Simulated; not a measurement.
# N_i (4-fold void) (+1) in a 126-atom cell of Si3N4 (P6_3/m), part 2 of 2

How does the lattice of Si3N4 (P6_3/m) respond to N_i (4-fold void) at charge +1, and which states lie at the filling edge? The model is a cell of 126 host atoms with 1 N put in.

Plane-wave PAW DFT, PBEsol; relaxation and single points of a defect supercell at fixed charge in a uniform background.

So far. Step 2 (Relaxation, PBEsol): Among the atoms that came to bonding distance: N35–N127 1.41 Å (from 2.21).

## 3. Levels and charges at this geometry

Level of this step: plane-wave PAW DFT, PBEsol; single point of a charged defect supercell on the structure relaxed with PBEsol; PAW set soft_1.

The relaxed structure is kept and the sampling changed to a 2×2×2 shifted mesh. This run also reports how far each state near the gap is spread, and the spin density at the nuclei.

The sampling is now a 2×2×2 shifted mesh.

File qp1_M2.point/input.yaml:

```yaml
crystal:
  checkpoint: "../qp1_M2.relax.run"
  host: checkpoint
total_charge: 1
basis:
  ecutwfc: 420
  xc_grid: 2
hamiltonian:
  xc: pbesol
  pseudopotentials: { kind: paw, paw: { folder: soft_1 }, xc_functional: pbe }
kpoints:
  mp_grid: { grid: [2, 2, 2], shift: [0.5, 0.5, 0.5] }
magnetization:
  spin_polarized: true
  initial_magnetization: 2
  spin_locking: { lock_magnetization: hard }
scf:
  occupations: { method: fermi_dirac, width: 0.01 }
  max_iter: 100
output:
  forces: true
  eigenvalues: true
  charged_corrections:
    epsilon: [4.29, 4.29, 4.37]
    static_epsilon: [8.29, 8.29, 8.25]
    defect_position: [0.353657, 0.639349, 0.218405]
  eigenstates: { localisation: true }
  populations: true
  efg: {}
  band_densities: [{ bands: [v1, v1] }, { bands: [c1, c1] }]
  write_density: true
  write_potential: true
  volumetric_format: npy
checkpoint:
  read: "../qp1_M2.relax.run"
  write: "../qp1_M2.point.run"
  compress: false
  write_wavefunctions: false
  write_every: 100000
```

The run is started by

```
$ dft run input.yaml --threads 4 --pin off --max-ram 15073MiB --backend cpu --events-out ev --progress --plain --runs-dir out
```

Numbers of over 12 decimals in the logs are rounded to 6 here.

Log:

```text
[...]
crystal.checkpoint: the structure is that of <dir>, a `relax` run, at its step 12: its result, under pbesol at a charge of 1 e; 127 atoms read, 0 with a starting moment; crystal.structure_sha256 for this input is
[...]
Crystal: 127 atoms, lattice volume = 1318.628 Å³
Basis set: ecut = 420 eV, 25805 PW (Γ), exchange–correlation on 180×180×120 points (8 copies of the dense FFT grid, shifted against one another)
Bands: 418, of which v1, the nominal top of the filled ones, is band 290 counted from 1 (289 counted from 0)
Symmetry: 1 space group operations
[...]
k-points: 4 of 8 (time reversal used)
[...]
Starting moments: Σ|m| = 2 μB on 127 of 127 sites; this step starts from the density that it was given
[...]
SCF iter   4: F=-61346.659454 eV  HF=-61346.659454 eV  |F-HF|=1.15e-8  |Δ(HF+E_count)|=   1.21e-7  Δρ=9.55e-7 (↑9.55e-7 ↓7.77e-7)  dr2=3.22e-8  dr2_m=2.65e-9  M=2.000 μB ∫|m|=2.091 μB  ethr=1.72e-11  ⟨swp⟩=14.2  Hψ=22491  notcnv=0
SCF 1 converged in 4 iterations: F = -61346.659454 eV  dr2 = 3.22e-8
[...]
SCF converged after 4 iterations
Magnetization: 2.0000 μB (291.0000 up, 289.0000 down)
Absolute magnetization: 2.0931 μB (∫|ρ↑−ρ↓|, with the PAW one-centre terms)
[...]
Per-site moments (μB) at R_I (Å): [(1.563757901721655e-5, 0.713888), (-0.000549976, 0.711799), (0.00070071, 0.713420), [... 124 left out ...]
Free energy (F): -61346.659454 eV
[...]
Internal energy: -61346.659454 eV  (E = F + TS)
E sigma→0 (E₀):  -61346.659454 eV
Fermi energy:    8.629824 (↑ 10.303866, ↓ 8.626449) eV
[...]
--- Forces (eV/Å), atoms counted from 1 ---
  atom   1  Si     0.00157442    -0.00309524     0.00113723
  atom   2  Si    -0.00178564    -0.01494679     0.00312058
  [... 2 atoms left out ...]
  atom   5  Si    -0.00165751     0.00546761    -0.00617788
  [... 1 atom left out ...]
  atom   7  Si    -0.00189593    -0.00427703    -0.00675330
  [... 17 atoms left out ...]
  atom  25  N      0.00403176    -0.00111903     0.00083858
  [... 3 atoms left out ...]
  atom  29  N     -0.00450907    -0.00170001     0.00661650
  [... 1 atom left out ...]
  atom  31  N      0.00776693    -0.00047728     0.00197177
  [... 3 atoms left out ...]
  atom  35  N      0.00810958    -0.01022367    -0.00097966
  [... 11 atoms left out ...]
  atom  47  Si    -0.00012546     0.00291643     0.00639975
  [... 23 atoms left out ...]
  atom  71  N     -0.00216625     0.00046942    -0.00919097
  [... 55 atoms left out ...]
  atom 127  N      0.00790988    -0.01176056    -0.00177352
  max |Σ_I F_I| component: 2.63e-5 eV/Å
--- PAW observables at the nuclei: V_zz in 10²¹ V/m², potentials from the cell's mean, atoms counted from 1 ---
  [... 2 lines on atoms farther from the defect left out ...]
  atom   2  Si V_zz =    -1.044596   η = 0.0671   by run symmetry: allowed
            electrostatic potential = -1359.573083 V   contact ρ = 12820.571884 e/Å³   contact ρ_s (e/Å³): all electrons -0.009674, valence -0.010022
  [... 4 lines on atoms farther from the defect left out ...]
  atom   5  Si V_zz =    +4.907376   η = 0.3688   by run symmetry: allowed
[...]
atom   7  Si V_zz =    +0.879521   η = 0.7479   by run symmetry: allowed
[...]
atom  25  N  V_zz =    -4.994874   η = 0.0363   by run symmetry: allowed
[...]
atom  29  N  V_zz =    -4.601337   η = 0.0828   by run symmetry: allowed
[...]
atom  31  N  V_zz =    -4.805004   η = 0.0552   by run symmetry: allowed
[...]
atom  35  N  V_zz =    +4.207876   η = 0.0844   by run symmetry: allowed
[...]
atom  47  Si V_zz =    +4.903889   η = 0.3694   by run symmetry: allowed
[...]
atom  71  N  V_zz =    -4.599566   η = 0.0835   by run symmetry: allowed
[...]
atom 127  N  V_zz =    +3.425651   η = 0.0729   by run symmetry: allowed
[...]
F Makov-Payne    = n/a  (the rows are of the electrons' constant alone; dft place-levels tells what screens the charge)
[...]
--- Band table (eV; the first three rows and the last of 8) ---
[...]
[... further k-points left out ...]
--- Löwdin populations: 127 sites ---
  site symbol       q [e]    m [muB]
     0     Si      2.6387     0.0000
     1     Si      2.6500    -0.0063
  [... 2 atoms left out ...]
     4     Si      2.6539     0.0231
  [... 1 atom left out ...]
     6     Si      2.6388    -0.0004
  [... 17 atoms left out ...]
    24      N      5.8855     0.0178
  [... 3 atoms left out ...]
    28      N      5.8753     0.0548
  [... 1 atom left out ...]
    30      N      5.8947     0.0028
  [... 3 atoms left out ...]
    34      N      5.4716     0.0477
  [... 11 atoms left out ...]
    46     Si      2.6539     0.0231
  [... 23 atoms left out ...]
    70      N      5.8752     0.0550
  [... 55 atoms left out ...]
   126      N      5.1229     1.5468
  spilling = 0.013977 (of n_electrons = 580.000000)
--- Band densities, each state counted as filled ---
  window                                       electrons  max residual (eV)  cut levels
  bands: [v1, v1]                    1.000000 + 1.000000             2.2e-4           0
  bands: [c1, c1]                    1.000000 + 1.000000             2.0e-4           0
```

The job ended after 7.9 min (4 threads of Arm Neoverse V2, shared host; peak memory 9.8 GiB).

Under PBEsol at a 2×2×2 shifted mesh the largest force component on this structure is 0.01 eV/Å.

States next to the filling edge at the first k-point, on the run's own zero (eigenstates.tsv). The participation number counts the atoms that a state is spread over, of 127; bands count from 0.

```csv
spin,band,energy (eV),occupation,participation,largest share on,share
down,283,7.678,1.00,23.7,N103,0.08
down,284,7.723,1.00,62.9,N40,0.03
down,285,7.787,1.00,29.6,N20,0.07
down,286,7.885,1.00,28.5,N65,0.08
down,287,7.919,1.00,68.1,N61,0.03
down,288,7.991,1.00,38.9,N19,0.06
down,289,9.183,0.00,2.7,N127,0.60
down,290,9.322,0.00,2.2,N127,0.66
down,291,12.558,0.00,46.9,Si5,0.06
down,292,12.731,0.00,70.0,N35,0.04
down,293,12.793,0.00,109.4,Si15,0.02
up,285,7.683,1.00,21.4,N103,0.10
up,286,7.733,1.00,65.3,N112,0.03
up,287,7.805,1.00,33.1,N104,0.06
up,288,7.896,1.00,29.6,N107,0.07
up,289,7.920,1.00,71.3,N79,0.02
up,290,7.991,1.00,39.9,N19,0.05
up,291,12.532,0.00,43.2,Si5,0.07
up,292,12.673,0.00,42.4,N35,0.07
up,293,12.774,0.00,72.2,Si47,0.04
up,294,12.787,0.00,106.6,Si15,0.02
up,295,12.998,0.00,87.0,N35,0.03
```

Under PBEsol at the first k-point of a 2×2×2 shifted mesh, the highest filled state is spin down, spread over 39 of 127 atoms, and the lowest empty one, 1.19 eV above it, is spin down, spread over 3 of 127 atoms.

Löwdin populations of the atoms near the centre, and their excess over far atoms of the same element, which can also hold differences between inequivalent host sites (the log counts sites from 0):

| atom | distance from the centre (Å) | electrons | excess |
| --- | --- | --- | --- |
| N127 | 0.70 | 5.123 | -0.776 |
| N35 | 1.96 | 5.472 | -0.427 |
| Si2 | 2.23 | 2.650 | 0.011 |
| N25 | 2.24 | 5.885 | -0.014 |
| N29 | 2.25 | 5.875 | -0.024 |
| N71 | 2.59 | 5.875 | -0.024 |
| Si5 | 2.64 | 2.654 | 0.015 |
| Si7 | 2.91 | 2.639 | 0.000 |

The largest moments in the atoms' spheres: N127 0.80, N71 0.04, N29 0.04, N80 0.03, N38 0.03, N35 0.03 μB.

Contact couplings A = (2/3) μ0 ge μB gN μN ρs / (2S h), for each element's most abundant magnetic isotope:

```
atom  isotope  distance from the centre (Å)  contact spin density (e/Å³)  A (MHz)
Si47     29Si                          2.95                        0.576    -37.9
 Si5     29Si                          2.64                        0.575    -37.9
Si11     29Si                          2.99                        0.208    -13.7
N127      14N                          0.70                        0.485     11.6
 N35      14N                          1.96                       -0.137     -3.3
 Si3     29Si                          5.86                       0.0358     -2.4
Si89     29Si                          4.69                       0.0275     -1.8
Si16     29Si                          3.44                       0.0256     -1.7
Si58     29Si                          3.67                       0.0256     -1.7
 N71      14N                          2.59                       0.0472      1.1
```

Spin density in the ab plane at fractional z = 0.218, through the centre, with atoms of Si and N within 0.45 Å of it.

Ten even steps from '0' (0.0 e/Å³) to '9' (1.0 e/Å³), each cell a mean:
```
0000000000000000000000000000000000000
0000000000000000000000000000000000000
0000000000000000000000000000000000000
0000000000000000000000000000000000000
0000000000000000000000000000000000000
0000000000000011100000000000000000000
0000000000000169300000000000000000000
0000000000000299200000000000000000000
0000000000000242000000000000000000000
0000000000000000000000000000000000000
0000000000000000000000000000000000000
0000000000000000000000000000000000000
0000000000000000000000000000000000000
0000000000000000000000000000000000000
0000000000000000000000000000000000000
0000000000000000000000000000000000000
0000000000000000000000000000000000000
0000000000000000000000000000000000000
0000000000000000000000000000000000000
0000000000000000000000000000000000000
0000000000000000000000000000000000000
0000000000000000000000000000000000000
0000000000000000000000000000000000000
0000000000000000000000000000000000000
```
Columns run along a (13.2 Å), rows up along b (13.2 Å). Atoms in or near the plane, at fractional coordinates: Si at (0.02, 0.81), Si at (0.35, 0.47), Si at (0.69, 0.14), Si at (0.19, 0.21), Si at (0.53, 0.89), Si at (0.86, 0.55), Si at (0.12, 0.65), Si at (0.45, 0.31), Si at (0.79, 0.98), N at (0.00, 0.67), N at (0.33, 0.33), N at (0.67, 0.00), N at (0.21, 0.45), N at (0.55, 0.12) and more.

Electrostatic potential energy in the ab plane at fractional z = 0.218, through the centre, with atoms of Si and N within 0.45 Å of it. With pseudopotentials it is smooth inside the atoms' cores, unlike the true potential.

Ten even steps from '0' (-30 eV) to '9' (14 eV), each cell a mean:
```
9999998889999999998766631362121489999
9999999999999999974111578873236899999
8767899999988888841212789887788999999
2114899987678898741147899999988876786
2216899720179999876657899999887400351
1368998402699998773005899999887213651
4578755678999841240037899999998889876
0164111689998300476788999999999999872
2541213799998657888889999999999987741
8741258999999998899999999999997422477
9877889999998767889999988889872121489
9999988877874113789997668899851124899
9999886202621214899840058999875544699
9998873025611258998610489999998300599
9999988788765568765668999999997225899
9999999999830045211489999999998878899
9999999877611451222689999999999889999
9999985323678852247899999999999999999
8899841213799887789999999766789999998
8998611137999999988876885111589998667
9998765545899999887300541212799961028
9999985003899998885114631247899820279
9999984137999999998788876458865567899
9999998788999999999998851026311278999
```
Columns run along a (13.2 Å; values clipped at the 3rd and 97th percentile), rows up along b (13.2 Å). Atoms in or near the plane, at fractional coordinates: Si at (0.02, 0.81), Si at (0.35, 0.47), Si at (0.69, 0.14), Si at (0.19, 0.21), Si at (0.53, 0.89), Si at (0.86, 0.55), Si at (0.12, 0.65), Si at (0.45, 0.31), Si at (0.79, 0.98), N at (0.00, 0.67), N at (0.33, 0.33), N at (0.67, 0.00), N at (0.21, 0.45), N at (0.55, 0.12) and more.

Valence density in the ab plane at fractional z = 0.218, through the centre, with atoms of Si and N within 0.45 Å of it. It is the smooth field of the valence electrons, not physical close to the nuclei.

Ten even steps from '0' (0.0 e/Å³) to '9' (3.1 e/Å³), each cell a mean:
```
0000000000000000000001367631000000000
0000000000000000000001221100111000000
0001000000000000011000000000000000000
0011000013321000010111000000000123311
0000000269720000001232000000001489521
1110001587300001125983100000012685211
4421012321000157557851000000001211012
9731001100001597322210000000000000027
7421000000001332000000000000000000258
1101110000000000000000000000000001222
0000000000000001000000000000011000100
0000000123210011000002321000011011100
0000013796310000000148841000001245310
0000025873111110001378510000002599410
0000012210013431011232000000002674100
0000000000159842101100000000001110000
0000000001377521000000000000000000000
0000000011221100110000000000000000000
0000011001000000000000000001100000000
0000110111000000000123211011100001332
0000001354200000002598420000000037962
0000014896100000014884211111000268620
0000025752000000012221013432101232100
0000011110000000000000148962100110000
```
Columns run along a (13.2 Å), rows up along b (13.2 Å). Atoms in or near the plane, at fractional coordinates: Si at (0.02, 0.81), Si at (0.35, 0.47), Si at (0.69, 0.14), Si at (0.19, 0.21), Si at (0.53, 0.89), Si at (0.86, 0.55), Si at (0.12, 0.65), Si at (0.45, 0.31), Si at (0.79, 0.98), N at (0.00, 0.67), N at (0.33, 0.33), N at (0.67, 0.00), N at (0.21, 0.45), N at (0.55, 0.12) and more.

From the caveats of place-levels on the PBEsol run of this state at a 2×2×2 shifted mesh, each cut to its opening words:

- charge +1 (2 μB): flagged: stability check not made

## 4. What came out

| Quantity | Value |
| --- | --- |
| charge | +1 |
| total moment | 2.00 μB, locked in the input |
| energy gained in the first finished relaxation of this state as set up | 6.54 eV, from the start as set up |
| largest displacement from the places given at the start | 0.70 Å |
| neighbours of N127 | N 1.41, Si 2.35, Si 2.55, Si 2.55, N 2.60, N 2.60, Si 2.65 Å |
| correction by place-levels, image charge and alignment (PBEsol) | 0.28 eV |
| highest filled state at the first k-point | spin down, spread over 39 of 127 atoms |
| lowest empty state at the first k-point | 1.19 eV above it, spin down, spread over 3 of 127 atoms |
| largest contact hyperfine coupling | -38 MHz (29Si, Si47) |

What this shows: At charge +1 the cell relaxes by 6.54 eV from its start (a figure that depends in part on that start) in its first finished relaxation; after the last one (PBEsol) atoms stand up to 0.70 Å from the places given at the start; at the first k-point the highest filled state is spread over 39 of 127 atoms and the lowest empty one lies 1.19 eV above it. place-levels (PBEsol) holds charge +1 at 2 μB (lowest) and 0 μB (0.11 eV over the lowest), and puts (+1/0) at 0.63 eV above the valence top, with a gap of 4.19 eV. The energy fell by 6.544 eV from the randomly displaced start; against the sites as typed, N127 ends farthest off, by 0.70 Å, once the mean shift is taken out. N127 ends 0.70 Å from where it was put, so the defect's name tells the start alone. Against a neutral run at the same places, place-levels reads the difference in charge as narrow (1.38 Å where it is widest against the cell, wide from 1.98 Å); the carrier so read can be that of either run. Limits: the images are only 8.7 Å apart; PBEsol makes the gap too small and tends to spread out bound carriers.

[Logs are printed without paths, hosts, clocks, repeated set-up lines and the standing remarks that a program may print on its own settings, such as how far it seeks lower states.]

[Hosts, paths, dates, database ids (printed as entryN), source tags and the programs' standing remarks are cut or masked in the printed files.]

[A defect's name tells the site on which it was built; relaxed atoms can leave that site.]

[For some hosts the program warned that the k-mesh of the response run may be too coarse for force constants and the static dielectric constant; such warnings are not shown here.]
